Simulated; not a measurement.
# O_i (6-fold void) (−1) in a 96-atom cell of TiO2 (Pbcn), part 2 of 2

How does the lattice of TiO2 (Pbcn) respond to O_i (6-fold void) at charge −1, and which states lie at the filling edge? The model is a cell of 96 host atoms with 1 O put in.

Plane-wave PAW DFT, r2SCAN and PBEsol; relaxation and single points of a defect supercell at fixed charge in a uniform background.

So far: Set-up; Relaxation, r2SCAN.

### 3. Levels and charges at this geometry

Level of this step: plane-wave PAW DFT, r2SCAN; single point of a charged defect supercell on the structure relaxed with r2SCAN; PAW set soft_1.

The relaxed structure is kept and the sampling changed to a 2×2×2 shifted mesh. This run also reports how far each state near the gap is spread, and the spin density at the nuclei.

The sampling is now a 2×2×2 shifted mesh.

The input, qm1_M1.point/input.yaml:

```yaml
crystal:
  checkpoint: "../qm1_M1.relax.run"
  host: checkpoint
total_charge: -1
basis:
  ecutwfc: 500
  xc_grid: 2
hamiltonian:
  xc: r2scan
  pseudopotentials: { kind: paw, paw: { folder: soft_1 } }
kpoints:
  mp_grid: { grid: [2, 2, 2], shift: [0.5, 0.5, 0.5] }
magnetization:
  spin_polarized: true
  initial_magnetization: 1
  spin_locking: { lock_magnetization: hard }
scf:
  occupations: { method: fermi_dirac, width: 0.01 }
  max_iter: 60
output:
  forces: true
  eigenvalues: true
  charged_corrections:
    epsilon: [8.12, 6.56, 7.66]
    static_epsilon: [96.87, 32.6, 88.34]
    defect_position: [0.0, 0.308589, 0.375]
  eigenstates: { localisation: true }
  populations: true
  efg: {}
  band_densities: [{ bands: [v1, v1] }, { bands: [c1, c1] }]
  write_density: true
  write_potential: true
  volumetric_format: npy
checkpoint:
  read: "../qm1_M1.relax.run"
  write: "../qm1_M1.point.run"
  compress: false
  write_wavefunctions: false
  write_every: 100000
```

Started as:

```bash
$ dft run input.yaml --threads 32 --pin off --max-ram 56524MiB --backend cuda --events-out ev --progress --plain --runs-dir out --max-vram 78GiB
```

Numbers of over 12 decimals in the logs are rounded to 6 here.

The program printed:

```text
[...]
crystal.checkpoint: the structure is that of <dir>, a `relax` run, at its step 21: its result, under r2scan at a charge of -1 e; 97 atoms read, 0 with a starting moment; crystal.structure_sha256 for this input is
[...]
Crystal: 97 atoms, lattice volume = 981.528 Å³
Basis set: ecut = 500 eV, 24899 PW (Γ), exchange–correlation on 144×162×144 points (8 copies of the dense FFT grid, shifted against one another)
Bands: 485, of which v1, the nominal top of the filled ones, is band 388 counted from 1 (387 counted from 0)
Symmetry: 1 space group operations
[...]
k-points: 4 of 8 (time reversal used)
[...]
Stability of the state it starts from, as read at its close in the collinear treatment: not read, because the mixer in use, unlike msr1, does not test its closes by its own steps (another_mixer); its run was given moments
Starting moments: Σ|m| = 1 μB on 97 of 97 sites; this step starts from the density that it was given
[...]
iter 1 solved again at ethr=9.47e-8 eV; its pass at ethr=3.10e-3 eV (dr2=7.34e-4 eV) is discarded
SCF iter   1: F=—  HF=-117234.131984 eV  |F-HF|=—  |Δ(HF+E_count)|=         —  Δρ=7.06e-5 (↑6.60e-5 ↓7.06e-5)  dr2=1.14e-4  dr2_τ=1.34e-6  dr2_m=1.59e-6  M=1.000 μB ∫|m|=1.193 μB  β_m=1.20  ethr=9.47e-8  ⟨swp⟩=4.0  Hψ=25117  notcnv=0
[...]
SCF 1 converged in 7 iterations: F = -117234.138789 eV  dr2 = 2.07e-8
[...]
SCF converged after 7 iterations
[...]
--- Löwdin populations: 97 sites ---
  site symbol       q [e]    m [muB]
     0     Ti     10.5164    -0.0065
     1     Ti     10.5271    -0.0114
  [... 1 atom left out ...]
     3     Ti     10.5313    -0.0212
  [... 1 atom left out ...]
     5      O      6.7238     0.0050
  [... 1 atom left out ...]
     7      O      6.6636     0.0633
  [... 3 atoms left out ...]
    11      O      6.6999     0.0001
  [... 36 atoms left out ...]
    48     Ti     10.5292    -0.0090
  [... 5 atoms left out ...]
    54      O      6.6883     0.0173
  [... 9 atoms left out ...]
    64      O      6.7128    -0.0008
  [... 31 atoms left out ...]
    96      O      6.5186     0.5355
  spilling = 0.003257 (of n_electrons = 775.000000)
--- Band densities, each state counted as filled ---
  window                                       electrons  max residual (eV)  cut levels
  bands: [v1, v1]                    1.000000 + 1.000000             4.6e-5           0
  bands: [c1, c1]                    1.000000 + 1.000000             4.9e-5           0
```

Wall time 11 s (1 × NVIDIA GB200 with 32 threads of Arm Neoverse V2, shared host); peak memory 3.6 GiB; 2.9 min of CPU time.

Under r2SCAN at a 2×2×2 shifted mesh the largest force component on this structure is 0.02 eV/Å.

From eigenstates.tsv, first k-point; energies on the run's zero. The participation number counts the atoms that a state is spread over, of 97; bands count from 0.

```tsv
spin	band	energy (eV)	occupation	participation	largest share on	share
down	381	8.482	1.00	48.1	O33	0.06
down	382	8.507	1.00	44.8	O54	0.06
down	383	8.534	1.00	40.0	O60	0.08
down	384	8.555	1.00	45.7	O55	0.06
down	385	8.697	1.00	19.5	O55	0.18
down	386	8.944	1.00	9.5	O8	0.25
down	387	11.175	0.00	6.5	O97	0.30
down	388	11.783	0.00	23.6	Ti49	0.13
down	389	11.835	0.00	34.8	Ti64	0.06
down	390	11.848	0.00	34.0	Ti88	0.06
down	391	11.870	0.00	36.5	Ti37	0.06
up	382	8.485	1.00	48.9	O60	0.06
up	383	8.493	1.00	50.8	O81	0.05
up	384	8.516	1.00	36.1	O54	0.07
up	385	8.613	1.00	39.9	O55	0.08
up	386	8.758	1.00	15.6	O55	0.14
up	387	9.542	1.00	5.1	O97	0.31
up	388	11.769	0.00	20.0	Ti49	0.15
up	389	11.832	0.00	35.1	Ti86	0.05
up	390	11.844	0.00	35.8	Ti88	0.06
up	391	11.866	0.00	36.8	Ti14	0.06
up	392	11.876	0.00	37.8	Ti64	0.05
```

Under r2SCAN at the first k-point of a 2×2×2 shifted mesh, the highest filled state is spin up, spread over 5 of 97 atoms, and the lowest empty one, 1.63 eV above it, is spin down, spread over 7 of 97 atoms.

The largest moments in the atoms' spheres: O97 0.47, O57 0.35, O8 0.06, O58 0.03, O55 0.02, Ti4 -0.01 μB.

Contact couplings A = (2/3) μ0 ge μB gN μN ρs / (2S h), for each element's most abundant magnetic isotope:

```tsv
atom	isotope	distance from the centre (Å)	contact spin density (e/Å³)	A (MHz)
O97	17O	0.98	0.696	-62.5
O57	17O	2.56	0.549	-49.3
O8	17O	2.32	0.136	-12.2
O58	17O	4.88	0.120	-10.8
Ti4	47Ti	2.32	-0.137	5.1
Ti49	47Ti	2.14	-0.126	4.7
O60	17O	3.75	0.0338	-3.0
O55	17O	2.23	0.0242	-2.2
O79	17O	4.27	0.0232	-2.1
O5	17O	4.76	0.0224	-2.0
```

### 4. Single point on the relaxed structure, PBEsol

PBEsol on the same structure is run to see how far the result rests on the functional, though not on the errors that semilocal functionals share; the sampling changes too, to one point at (¼, ¼, ¼), so differences hold both changes. This run also reports how far each state near the gap is spread, and the spin density at the nuclei.

The sampling is now one point at (¼, ¼, ¼).

The input, qm1_M1.pbesol/input.yaml:

```yaml
crystal:
  checkpoint: "../qm1_M1.relax.run"
  host: checkpoint
total_charge: -1
basis:
  ecutwfc: 420
  xc_grid: 2
hamiltonian:
  xc: pbesol
  pseudopotentials: { kind: paw, paw: { folder: soft_1 }, xc_functional: pbe }
kpoints:
  mp_grid: { grid: [1, 1, 1], shift: [0.25, 0.25, 0.25] }
magnetization:
  spin_polarized: true
  initial_magnetization: 1
  spin_locking: { lock_magnetization: hard }
scf:
  occupations: { method: fermi_dirac, width: 0.01 }
  max_iter: 60
output:
  forces: true
  eigenvalues: true
  charged_corrections:
    epsilon: [8.12, 6.56, 7.66]
    static_epsilon: [96.87, 32.6, 88.34]
    defect_position: [0.0, 0.308589, 0.375]
  eigenstates: { localisation: true }
  populations: true
  efg: {}
checkpoint:
  write: "../qm1_M1.pbesol.run"
  compress: false
  write_wavefunctions: false
  write_every: 100000
```

The program printed:

```text
[...]
Crystal: 97 atoms, lattice volume = 981.528 Å³
Basis set: ecut = 420 eV, 19195 PW (Γ), exchange–correlation on 128×150×144 points (8 copies of the dense FFT grid, shifted against one another)
Bands: 485, of which v1, the nominal top of the filled ones, is band 388 counted from 1 (387 counted from 0)
Symmetry: 1 space group operations
[...]
k-points: 1
[...]
Starting moments: Σ|m| = 1 μB on 2 of 97 sites
[...]
SCF iter   1: F=—  HF=-115741.076653 eV  |F-HF|=—  |Δ(HF+E_count)|=         —  Δρ=2.85e-2 (↑2.80e-2 ↓2.85e-2)  dr2=2.87e1  dr2_m=1.11e-1  M=1.000 μB ∫|m|=1.084 μB  β_m=0.30  ethr=3.10e-3  ⟨swp⟩=4.0  Hψ=2950  notcnv=0  defer=6
[...]
SCF iter   6: F=—  HF=-115739.662913 eV  |F-HF|=—  |Δ(HF+E_count)|=   1.95e-2  Δρ=7.44e-4 (↑6.57e-4 ↓7.44e-4)  dr2=1.83e-2  dr2_m=1.33e-4  M=1.000 μB ∫|m|=1.114 μB  β_m=0.68  ethr=9.82e-6  ⟨swp⟩=4.5  Hψ=1379  notcnv=0  defer=169
[...]
SCF 1 converged in 14 iterations: F = -115739.670241 eV  dr2 = 2.84e-8
[...]
SCF converged after 14 iterations
[...]
--- Löwdin populations: 97 sites ---
  site symbol       q [e]    m [muB]
     0     Ti     10.6330    -0.0040
     1     Ti     10.6437    -0.0045
  [... 1 atom left out ...]
     3     Ti     10.6484    -0.0104
  [... 1 atom left out ...]
     5      O      6.6640     0.0049
  [... 1 atom left out ...]
     7      O      6.6033     0.0707
  [... 3 atoms left out ...]
    11      O      6.6415     0.0003
  [... 36 atoms left out ...]
    48     Ti     10.6460     0.0033
  [... 5 atoms left out ...]
    54      O      6.6305     0.0190
  [... 9 atoms left out ...]
    64      O      6.6538    -0.0007
  [... 31 atoms left out ...]
    96      O      6.4814     0.4834
  spilling = 0.003326 (of n_electrons = 775.000000)
```

Run time: 7.3 s. Hardware: 1 × NVIDIA GB200 with 32 threads; peak memory 2.1 GiB.

In the SCF lines HF is the Harris–Foulkes energy and dr2 the Hartree energy of the density residual, in eV; the loop may stop once dr2 is under the threshold and the program's other checks hold. Hψ counts applications of the Hamiltonian.

Under PBEsol at one point at (¼, ¼, ¼) the largest force component on this structure is 0.12 eV/Å, so it isn't at rest in these settings.

Under PBEsol at one point at (¼, ¼, ¼), the highest filled state is spin up, spread over 5 of 97 atoms, and the lowest empty one, 0.95 eV above it, is spin down, spread over 6 of 97 atoms.

The largest moments in the atoms' spheres: O97 0.42, O57 0.32, O8 0.06, O58 0.03, O55 0.02, O60 0.01 μB.

Contact couplings A = (2/3) μ0 ge μB gN μN ρs / (2S h), for each element's most abundant magnetic isotope:

```tsv
atom	isotope	distance from the centre (Å)	contact spin density (e/Å³)	A (MHz)
O97	17O	0.98	0.292	-26.2
O57	17O	2.56	0.234	-21.0
O58	17O	4.88	0.103	-9.3
O8	17O	2.32	0.0830	-7.5
Ti4	47Ti	2.32	-0.108	4.0
```

From the caveats of place-levels on the r2SCAN run of this state at a 2×2×2 shifted mesh, each cut to its opening words:

- charge −1 (1 μB): the far atoms show a dipole or second moment of the defect's charge, for which the correction takes or leaves out 0.173 eV: further moments aren't read, and [...]
- charge −1 (1 μB): its displacements don't fall off away from the defect: farther atoms stand 0.035 Å off the host's places
- charge −1 (1 μB): flagged: stability check not made

### 5. Summary of results

| Quantity | Value |
| --- | --- |
| charge | −1 |
| total moment | 1.00 μB, locked in the input |
| energy gained in the first finished relaxation of this state as set up | 6.24 eV, from the start as set up |
| largest displacement from the places given at the start (r2SCAN) | 0.98 Å |
| neighbours of O97 (r2SCAN) | O 1.89, Ti 2.00, Ti 2.07, Ti 2.13, O 2.21, O 2.28 Å |
| highest filled state at the first k-point (r2SCAN, 2×2×2 shifted mesh) | spin up, spread over 5 of 97 atoms |
| lowest empty state at the first k-point (r2SCAN, 2×2×2 shifted mesh) | 1.63 eV above it, spin down, spread over 7 of 97 atoms |
| largest moment in an atom's sphere (r2SCAN, 2×2×2 shifted mesh) | 0.47 μB on O97 |
| largest contact hyperfine coupling (r2SCAN, 2×2×2 shifted mesh) | -62 MHz (17O, O97) |
| highest filled state at the first k-point (PBEsol, one point at (¼, ¼, ¼)) | spin up, spread over 5 of 97 atoms |
| lowest empty state at the first k-point (PBEsol, one point at (¼, ¼, ¼)) | 0.95 eV above it, spin down, spread over 6 of 97 atoms |
| largest moment in an atom's sphere (PBEsol, one point at (¼, ¼, ¼)) | 0.42 μB on O97 |
| largest contact hyperfine coupling (PBEsol, one point at (¼, ¼, ¼)) | -26 MHz (17O, O97) |

At charge −1 the cell relaxes by 6.24 eV from its start (a figure that depends in part on that start) in its first finished relaxation; after the last one (r2SCAN) atoms stand up to 0.98 Å from the places given at the start; at the first k-point (r2SCAN, 2×2×2 shifted mesh) the highest filled state is spread over 5 of 97 atoms and the lowest empty one lies 1.63 eV above it. place-levels (r2SCAN) holds charge −1 at 1 μB, and puts (0/−1) at 2.60 eV (no change of the lowest state) and (−1/−2) at 1.56 eV (no change of the lowest state) above the valence top, with a gap of 3.05 eV. The energy fell by 6.245 eV from the randomly displaced start; against the sites as typed, O97 ends farthest off, by 0.98 Å, once the mean shift is taken out. O97 ends 0.98 Å from where it was put, so the defect's name tells the start alone. Against a neutral run at the same places, place-levels reads the difference in charge as narrow (1.29 Å where it is widest against the cell, wide from 1.57 Å); the carrier so read can be that of either run. Keep in mind (r2SCAN results): r2SCAN makes the gap too small and tends to spread out bound carriers.

[Logs are printed without paths, hosts, clocks, repeated set-up lines and the standing remarks that a program may print on its own settings, such as how far it seeks lower states.]

[Hosts, paths, dates, database ids (printed as entryN), source tags and the programs' standing remarks are cut or masked in the printed files.]

[A defect's name tells the site on which it was built; relaxed atoms can leave that site.]

[For some hosts the program warned that the k-mesh of the response run may be too coarse for force constants and the static dielectric constant; such warnings are not shown here.]
